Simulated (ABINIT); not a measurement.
# InP (F-43m): G0W0 in ABINIT against the k mesh

Wanted: the cheapest k mesh that holds the gap of InP (F-43m).

Program: ABINIT 10.8.3. Level of theory: PBE and many-body steps on it, plane waves. Results are calculated unless marked as measured.

The database entry behind the starting cell differs from later determinations by our own check (0.1 to 0.3 % short, probably kX units), so it need not match the best structure at ambient conditions.

**1. The starting structure**

Symmetry: F-43m, No. 216, cubic system. Conventional cell: a = 5.861 Å, b = 5.861 Å, c = 5.861 Å, α = 90.00°, β = 90.00°, γ = 90.00°. Nearest to In lie 4 P at 2.54 Å. Nearest to P lie 4 In at 2.54 Å. Farther neighbours are not listed.

The cell and positions come from the Crystallography Open Database and are kept as given unless a step says otherwise.

**2. Empty states on the mesh, 4×4×4 mesh, 340 bands**

This step: ABINIT 10.8.3; DFT, PBE, plane waves, norm-conserving pseudopotentials.

The sums over transitions need many empty states on a uniform mesh; this step solves for them.

run.abi reads:

```
acell 3*1.0 Angstrom
rprim 
  -0.000000000000 2.930500000000 2.930500000000
  2.930500000000 -0.000000000000 2.930500000000
  2.930500000000 2.930500000000 -0.000000000000
ntypat 2
znucl 49 15
natom 2
typat 1 2
xred 
  0.000000000000 0.000000000000 0.000000000000
  0.250000000000 0.250000000000 0.250000000000
pp_dirpath "pseudos"
pseudos "In.upf, P.upf"
ecut 31
ngkpt 4 4 4
nshiftk 1
shiftk 0 0 0
kptopt 1
chksymbreak 0
irdden 1
istwfk *1
nband 340
prtvol 0
optdriver 6
gwr_task "HDIAGO"
paral_kgb 0
occopt 1
indata_prefix "in"
outdata_prefix "out"
tmpdata_prefix "tmp"
```

The run is started by

```
$ OMP_NUM_THREADS=1 mpirun -n 4 abinit run.abi > log
```

Output:

```text
.Version 10.8.3 of ABINIT. v10.8.2 released Aug 2026.

 Symmetries : space group F-4 3 m (#216); Bravais cF (face-center cubic)
[... echo of the input left out ...]
== DATASET  1 ==================================================================
-   mpi_nproc: 4, omp_nthreads: 1 (-1 if OMP is not activated)

--- !DatasetInfo
iteration_state: {dtset: 1, }
dimensions: {natom: 2, nkpt: 8, mband: 340, nsppol: 1, nspinor: 1, nspden: 1, mpw: 2826, }
cutoff_energies: {ecut:  31.0, pawecutdg:  -1.0, }
[...]
Direct band gap semiconductor
 Fundamental gap:     0.709 (eV)
   VBM:     4.474 (eV) at k: [ 0.0000E+00,  0.0000E+00,  0.0000E+00]
   CBM:     5.183 (eV) at k: [ 0.0000E+00,  0.0000E+00,  0.0000E+00]
 Direct gap:         0.709 (eV) at k: [ 0.0000E+00,  0.0000E+00,  0.0000E+00]

== END DATASET(S) ==============================================================
================================================================================

 -outvars: echo values of variables after computation  --------
           etotal      0.0000000000E+00
            nband         340
             nkpt           8
          spgroup         216
 [... the other variables as echoed above ...]

 Calculation completed.
```

Run time: 42 s. Hardware: 4 MPI ranks of Arm Neoverse V1, shared host; peak memory 2 GiB.

Numbers from this step:

```yaml
gap: 0.7094 eV
k_of_the_valence_top: 0, 0, 0
k_of_the_conduction_bottom: 0, 0, 0
least_direct_gap: 0.7094 eV
k_points_computed: 8
lowest_point_of_the_top_converged_band_above_the_valence_top: 186.6965 eV
```

On this mesh the gap is 0.709 eV.

The density comes from a self-consistent run that is not shown.

**3. Empty states on the mesh, 2×2×2 mesh, 98 bands**

run.abi: that of step 2 with these lines changed.

```diff
@@ -15,3 +15,3 @@
 ecut 31
-ngkpt 4 4 4
+ngkpt 2 2 2
 nshiftk 1
@@ -22,3 +22,3 @@
 istwfk *1
-nband 340
+nband 98
 prtvol 0
```

Output:

```text
[banner, memory and clock lines left out]
.Version 10.8.3 of ABINIT. v10.8.2 released Aug 2026.

 Symmetries : space group F-4 3 m (#216); Bravais cF (face-center cubic)
[... echo of the input left out ...]
== DATASET  1 ==================================================================
-   mpi_nproc: 4, omp_nthreads: 1 (-1 if OMP is not activated)

--- !DatasetInfo
iteration_state: {dtset: 1, }
dimensions: {natom: 2, nkpt: 3, mband: 98, nsppol: 1, nspinor: 1, nspden: 1, mpw: 2788, }
cutoff_energies: {ecut:  31.0, pawecutdg:  -1.0, }
[...]
Integrated=    1.8000E+01

 === KS gaps after direct diagonalization ===
 Direct band gap semiconductor
 Fundamental gap:     0.709 (eV)
   VBM:     4.474 (eV) at k: [ 0.0000E+00,  0.0000E+00,  0.0000E+00]
   CBM:     5.183 (eV) at k: [ 0.0000E+00,  0.0000E+00,  0.0000E+00]
 Direct gap:         0.709 (eV) at k: [ 0.0000E+00,  0.0000E+00,  0.0000E+00]

== END DATASET(S) ==============================================================

 -outvars: echo values of variables after computation  --------
           etotal      0.0000000000E+00
            nband          98
             nkpt           3
          spgroup         216
 [... the other variables as echoed above ...]

 Calculation completed.
```

It took 22 s on 4 MPI ranks; peak memory 1.7 GiB.

This step gave:

| Property | Result |
| --- | --- |
| gap | 0.7094 eV |
| k of the valence top | 0, 0, 0 |
| k of the conduction bottom | 0, 0, 0 |
| least direct gap | 0.7094 eV |
| k points computed | 3 |
| lowest point of the top converged band, above the valence top | 68.9617 eV |

On this mesh the gap is 0.709 eV.

**4. Empty states on the mesh, 6×6×6 mesh, 98 bands**

run.abi: that of step 3 with these lines changed.

```diff
@@ -15,3 +15,3 @@
 ecut 31
-ngkpt 2 2 2
+ngkpt 6 6 6
 nshiftk 1
```

Output:

```text
[banner, memory and clock lines left out]
.Version 10.8.3 of ABINIT. v10.8.2 released Aug 2026.

 Symmetries : space group F-4 3 m (#216); Bravais cF (face-center cubic)
[... echo of the input left out ...]
== DATASET  1 ==================================================================
-   mpi_nproc: 4, omp_nthreads: 1 (-1 if OMP is not activated)

--- !DatasetInfo
iteration_state: {dtset: 1, }
dimensions: {natom: 2, nkpt: 16, mband: 98, nsppol: 1, nspinor: 1, nspden: 1, mpw: 2822, }
cutoff_energies: {ecut:  31.0, pawecutdg:  -1.0, }
[...]
Integrated=    1.8000E+01

 === KS gaps after direct diagonalization ===
 Direct band gap semiconductor
 Fundamental gap:     0.709 (eV)
   VBM:     4.474 (eV) at k: [ 0.0000E+00,  0.0000E+00,  0.0000E+00]
   CBM:     5.183 (eV) at k: [ 0.0000E+00,  0.0000E+00,  0.0000E+00]
 Direct gap:         0.709 (eV) at k: [ 0.0000E+00,  0.0000E+00,  0.0000E+00]

== END DATASET(S) ==============================================================

 -outvars: echo values of variables after computation  --------
           etotal      0.0000000000E+00
            nband          98
             nkpt          16
          spgroup         216
 [... the other variables as echoed above ...]

 Calculation completed.
```

Wall time 76 s (4 MPI ranks); peak memory 1.9 GiB; 5.1 min of CPU time.

This step gave:

```yaml
gap: 0.7094 eV
k_of_the_valence_top: 0, 0, 0
k_of_the_conduction_bottom: 0, 0, 0
least_direct_gap: 0.7094 eV
k_points_computed: 16
lowest_point_of_the_top_converged_band_above_the_valence_top: 68.9617 eV
```

On this mesh the gap is 0.709 eV.

**5. Screening, 2×2×2 mesh, 90 bands, screening to 163.3 eV**

The RPA dielectric matrix is built and inverted for each q.

This step: RPA screening on PBE, plane waves, norm-conserving pseudopotentials.

run.abi: that of step 4 with these lines changed.

```diff
@@ -15,3 +15,3 @@
 ecut 31
-ngkpt 6 6 6
+ngkpt 2 2 2
 nshiftk 1
@@ -20,10 +20,11 @@
 chksymbreak 0
-irdden 1
 istwfk *1
-nband 98
-prtvol 0
-optdriver 6
-gwr_task "HDIAGO"
-paral_kgb 0
 occopt 1
+irdwfk 1
+optdriver 3
+nband 90
+ecuteps 6
+inclvkb 2
+awtr 1
+symchi 1
 indata_prefix "in"
```

Output:

```text
.Version 10.8.3 of ABINIT. v10.8.2 released Aug 2026.

 Symmetries : space group F-4 3 m (#216); Bravais cF (face-center cubic)
[... echo of the input left out ...]
== DATASET  1 ==================================================================
-   mpi_nproc: 4, omp_nthreads: 1 (-1 if OMP is not activated)

--- !DatasetInfo
iteration_state: {dtset: 1, }
dimensions: {natom: 2, nkpt: 3, mband: 90, nsppol: 1, nspinor: 1, nspden: 1, mpw: 2788, }
cutoff_energies: {ecut:  31.0, pawecutdg:  -1.0, }
electrons: {nelect:   1.80000000E+01, charge:   0.00000000E+00, occopt:   1.00000000E+00, tsmear:   1.00000000E-02, }

 SCREENING: Calculation of the susceptibility and dielectric matrices

 Based on a program developped by R.W. Godby, V. Olevano, G. Onida, and L. Reining.
 Incorporated in ABINIT by V. Olevano, G.-M. Rignanese, and M. Torrent.
.Using double precision arithmetic ; gwpc =  8

[... cell and pseudopotentials left out ...]
--------------------------------------------------------------------------------

 ==== K-mesh for the wavefunctions ====
 Number of points in the irreducible wedge :     3
[... list of points left out ...]
 Together with 24 symmetry operations and time-reversal symmetry
 yields     8 points in the full Brillouin Zone.

 ==== Q-mesh for the screening function ====
 Number of points in the irreducible wedge :     3
[... list of points left out ...]
 Together with 24 symmetry operations and time-reversal symmetry
 yields     8 points in the full Brillouin Zone.

 setmesh: FFT mesh size selected  =    30x   30x   30
          total number of points  =        27000

 vcoul_init : cutoff-mode = AUXILIARY_FUNCTION
 q-points for optical limit:   1
     1)      0.000010    0.000020    0.000030

- screening: taking advantage of time-reversal symmetry
- Maximum band index for partially occupied states nbvw = 9
- Remaining bands to be divided among processors   nbcw = 81
- Number of bands treated by each node ~20

 Number of electrons calculated from density =   18.0000; Expected =   18.0000
 average of density, n =  0.052993
 r_s =    1.6516
 omega_plasma =   22.2058 [eV]

 calculating chi0 at frequencies [eV] :
  1    0.000000E+00    0.000000E+00
  2    0.000000E+00    2.220578E+01

--------------------------------------------------------------------------------
  q-point number  1        q = ( 0.000000, 0.000000, 0.000000) [r.l.u.]
--------------------------------------------------------------------------------
[... chi0 elements left out ...]
 For q-point:  0.000010 0.000020 0.000030
  dielectric constant = 207.1197
  dielectric constant without local fields = 263.5639

  Average fulfillment of the sum rule on Im[epsilon] for q-point    1 :     78.32  [%]
[... wings left out ...]
  q-point number  2        q = ( 0.500000, 0.000000, 0.000000) [r.l.u.]
--------------------------------------------------------------------------------
[... chi0 elements left out ...]
  Average fulfillment of the sum rule on Im[epsilon] for q-point    2 :     91.94  [%]

 [... 1 further q-points ...]
```

The job ended after 4 s (4 MPI ranks; peak memory 0.43 GiB; 16 s of CPU time).

Numbers from this step:

```yaml
eps_infinity_with_local_fields_on_this_mesh_along_the_program_s_q_direction: 207.1
the_same_without_local_fields: 263.6
plasma_frequency: 22.21 eV
plane_waves_in_the_screening_matrix: 259
```

Local fields lower ε∞ by 21 %. The value itself is an artefact of the mesh, where one narrow direct gap carries too much weight.

**6. 2×2×2**

This step: G0W0 on PBE, plane waves, norm-conserving pseudopotentials.

run.abi: that of step 5 with these lines changed.

```diff
@@ -23,8 +23,15 @@
 irdwfk 1
-optdriver 3
+optdriver 4
 nband 90
+gwcalctyp 0
+ecutsigx 31
+symsigma 1
+nkptgw 1
+kptgw 
+  0.0000000000 0.0000000000 0.0000000000
+bdgw 
+  7 13
 ecuteps 6
-inclvkb 2
-awtr 1
-symchi 1
+irdscr 1
+ppmodel 1
 indata_prefix "in"
```

Output:

```text
.Version 10.8.3 of ABINIT. v10.8.2 released Aug 2026.

 Symmetries : space group F-4 3 m (#216); Bravais cF (face-center cubic)
[... echo of the input left out ...]
== DATASET  1 ==================================================================
-   mpi_nproc: 4, omp_nthreads: 1 (-1 if OMP is not activated)

--- !DatasetInfo
iteration_state: {dtset: 1, }
dimensions: {natom: 2, nkpt: 3, mband: 90, nsppol: 1, nspinor: 1, nspden: 1, mpw: 2788, }
cutoff_energies: {ecut:  31.0, pawecutdg:  -1.0, }
electrons: {nelect:   1.80000000E+01, charge:   0.00000000E+00, occopt:   1.00000000E+00, tsmear:   1.00000000E-02, }

 SIGMA: Calculation of the GW corrections

 Based on a program developped by R.W. Godby, V. Olevano, G. Onida, and L. Reining.
 Incorporated in ABINIT by V. Olevano, G.-M. Rignanese, and M. Torrent.
.Using double precision arithmetic ; gwpc =  8

[... cell and pseudopotentials left out ...]
--------------------------------------------------------------------------------

 ==== K-mesh for the wavefunctions ====
 Number of points in the irreducible wedge :     3
[... list of points left out ...]
 Together with 24 symmetry operations and time-reversal symmetry
 yields     8 points in the full Brillouin Zone.

 ==== Q-mesh for screening function ====
 Number of points in the irreducible wedge :     3
[... list of points left out ...]
 Together with 24 symmetry operations and time-reversal symmetry
 yields     8 points in the full Brillouin Zone.

 vcoul_init : cutoff-mode = AUXILIARY_FUNCTION
 q-points for optical limit:   1
     1)      0.000010    0.000020    0.000030
 setmesh: FFT mesh size selected  =    40x   40x   40
          total number of points  =        64000

 Number of electrons calculated from density =   18.0000; Expected =   18.0000
 average of density, n =  0.052993
 r_s =    1.6516
 omega_plasma =   22.2058 [eV]

 === KS Band Gaps ===
  >>>> For spin  1
   Minimum direct gap =   0.7094 [eV], located at k-point      :   0.0000  0.0000  0.0000
   Fundamental gap    =   0.7094 [eV], Top of valence bands at :   0.0000  0.0000  0.0000
                                       Bottom of conduction at :   0.0000  0.0000  0.0000
 SIGMA fundamental parameters:
 PLASMON POLE MODEL  1
 number of plane-waves for SigmaX                 2741
 number of plane-waves for SigmaC and W            259
 number of plane-waves for wavefunctions          2741
 number of bands                                    90
 number of independent spin polarizations            1
 number of spinorial components                      1
 number of k-points in IBZ                           3
 number of q-points in IBZ                           3
 number of symmetry operations                      24
 number of k-points in BZ                            8
 number of q-points in BZ                            8
 number of frequencies for dSigma/dE                 9
 frequency step for dSigma/dE [eV]                0.25
 number of omega for Sigma on real axis              0
 max omega for Sigma on real axis  [eV]           0.00
 zcut for avoiding poles [eV]                     0.10

 EPSILON^-1 parameters (SCR file):
 dimension of the eps^-1 matrix on file            259
 dimension of the eps^-1 matrix used               259
 number of plane-waves for wavefunctions          2741
 number of bands                                    90
 number of q-points in IBZ                           3
 number of frequencies                               2
 number of real frequencies                          1
 number of imag frequencies                          1

 matrix elements of self-energy operator (all in [eV])

 Perturbative Calculation

--- !SelfEnergy_ee
iteration_state: {dtset: 1, }
kpoint     : [   0.000,    0.000,    0.000, ]
spin       : 1
KS_gap     :    0.709
QP_gap     :    1.016
Delta_QP_KS:    0.307
data: !SigmaeeData |
     Band     E0 <VxcDFT>   SigX SigC(E0)      Z dSigC/dE  Sig(E)    E-E0       E
        7   4.474 -12.661 -14.597   1.911   0.787  -0.270 -12.681  -0.020   4.453
        8   4.474 -12.661 -14.597   1.911   0.787  -0.270 -12.681  -0.020   4.453
        9   4.474 -12.661 -14.597   1.911   0.787  -0.270 -12.681  -0.020   4.453
       10   5.183 -11.203  -6.478  -4.367   0.800  -0.251 -10.917   0.287   5.470
       11   8.562 -10.135  -5.847  -4.150   0.810  -0.235 -10.023   0.112   8.674
       12   8.562 -10.135  -5.847  -4.150   0.810  -0.235 -10.023   0.112   8.674
       13   8.562 -10.135  -5.847  -4.150   0.810  -0.235 -10.023   0.112   8.674

== END DATASET(S) ==============================================================
================================================================================

 -outvars: echo values of variables after computation  --------
           etotal      0.0000000000E+00
            nband          90
             nkpt           3
          spgroup         216
 [... the other variables as echoed above ...]

 Calculation completed.
```

The job ended after 4.2 s (4 MPI ranks; peak memory 0.4 GiB).

Numbers from this step:

| Property | Result |
| --- | --- |
| G0W0 gap on the points computed | 1.017 eV |
| starting gap on the mesh | 0.7094 eV |
| k of the valence top | 0, 0, 0 |
| k of the conduction bottom | 0, 0, 0 |
| Z at the valence top | 0.787 |
| Z at the conduction bottom | 0.8 |
| least direct G0W0 gap on the computed points | 1.017 eV |

**7. Screening, 4×4×4 mesh, 90 bands, screening to 163.3 eV**

This step: RPA screening on PBE, plane waves, norm-conserving pseudopotentials.

run.abi: that of step 6 with these lines changed.

```diff
@@ -15,3 +15,3 @@
 ecut 31
-ngkpt 2 2 2
+ngkpt 4 4 4
 nshiftk 1
@@ -23,15 +23,8 @@
 irdwfk 1
-optdriver 4
+optdriver 3
 nband 90
-gwcalctyp 0
-ecutsigx 31
-symsigma 1
-nkptgw 1
-kptgw 
-  0.0000000000 0.0000000000 0.0000000000
-bdgw 
-  7 13
 ecuteps 6
-irdscr 1
-ppmodel 1
+inclvkb 2
+awtr 1
+symchi 1
 indata_prefix "in"
```

Output:

```text
.Version 10.8.3 of ABINIT. v10.8.2 released Aug 2026.

 Symmetries : space group F-4 3 m (#216); Bravais cF (face-center cubic)
[... echo of the input left out ...]
== DATASET  1 ==================================================================
-   mpi_nproc: 4, omp_nthreads: 1 (-1 if OMP is not activated)

--- !DatasetInfo
iteration_state: {dtset: 1, }
dimensions: {natom: 2, nkpt: 8, mband: 90, nsppol: 1, nspinor: 1, nspden: 1, mpw: 2826, }
cutoff_energies: {ecut:  31.0, pawecutdg:  -1.0, }
electrons: {nelect:   1.80000000E+01, charge:   0.00000000E+00, occopt:   1.00000000E+00, tsmear:   1.00000000E-02, }

 SCREENING: Calculation of the susceptibility and dielectric matrices

 Based on a program developped by R.W. Godby, V. Olevano, G. Onida, and L. Reining.
 Incorporated in ABINIT by V. Olevano, G.-M. Rignanese, and M. Torrent.
.Using double precision arithmetic ; gwpc =  8

[... cell and pseudopotentials left out ...]
--------------------------------------------------------------------------------

 ==== K-mesh for the wavefunctions ====
 Number of points in the irreducible wedge :     8
[... list of points left out ...]
 Together with 24 symmetry operations and time-reversal symmetry
 yields    64 points in the full Brillouin Zone.

 ==== Q-mesh for the screening function ====
 Number of points in the irreducible wedge :     8
[... list of points left out ...]
 Together with 24 symmetry operations and time-reversal symmetry
 yields    64 points in the full Brillouin Zone.

 setmesh: FFT mesh size selected  =    30x   30x   30
          total number of points  =        27000

 vcoul_init : cutoff-mode = AUXILIARY_FUNCTION
 q-points for optical limit:   1
     1)      0.000010    0.000020    0.000030

- screening: taking advantage of time-reversal symmetry
- Maximum band index for partially occupied states nbvw = 9
- Remaining bands to be divided among processors   nbcw = 81
- Number of bands treated by each node ~20

 Number of electrons calculated from density =   18.0000; Expected =   18.0000
 average of density, n =  0.052993
 r_s =    1.6516
 omega_plasma =   22.2058 [eV]

 calculating chi0 at frequencies [eV] :
  1    0.000000E+00    0.000000E+00
  2    0.000000E+00    2.220578E+01

--------------------------------------------------------------------------------
  q-point number  1        q = ( 0.000000, 0.000000, 0.000000) [r.l.u.]
--------------------------------------------------------------------------------
[... chi0 elements left out ...]
 For q-point:  0.000010 0.000020 0.000030
  dielectric constant =  42.7770
  dielectric constant without local fields =  45.2027

  Average fulfillment of the sum rule on Im[epsilon] for q-point    1 :     78.60  [%]
[... wings left out ...]
  q-point number  2        q = ( 0.250000, 0.000000, 0.000000) [r.l.u.]
--------------------------------------------------------------------------------
[... chi0 elements left out ...]
  Average fulfillment of the sum rule on Im[epsilon] for q-point    2 :    102.85  [%]

 [... 6 further q-points ...]
```

Wall time 23 s (4 MPI ranks); peak memory 0.74 GiB.

Numbers from this step:

```yaml
eps_infinity_with_local_fields_on_this_mesh_along_the_program_s_q_direction: 42.78
the_same_without_local_fields: 45.20
plasma_frequency: 22.21 eV
plane_waves_in_the_screening_matrix: 259
```

[end of part 1 of 2]

[Paths, hosts, dates, memory and timing lines, banners, echoed tables and standing remarks are left out of the program output.]

[Logs are printed without paths, hosts, clocks, repeated set-up lines and the standing remarks that a program may print on its own settings, such as how far it seeks lower states.]

[Runs of the session that timed out or met a known fault of the program may be left out.]

[Hosts, paths, dates, database ids (printed as entryN), source tags and the programs' standing remarks are cut or masked in the printed files.]

[G0W0 gaps are taken among the corrected bands and points alone; a level outside them can change the order at an edge.]

[Where the unnamed code stands beside ABINIT at settings called matched, ABINIT's density can come from a denser mesh and the files from another edition; pairs whose starting gaps differed by over 0.03 eV were left out, so agreement reads better than it is.]
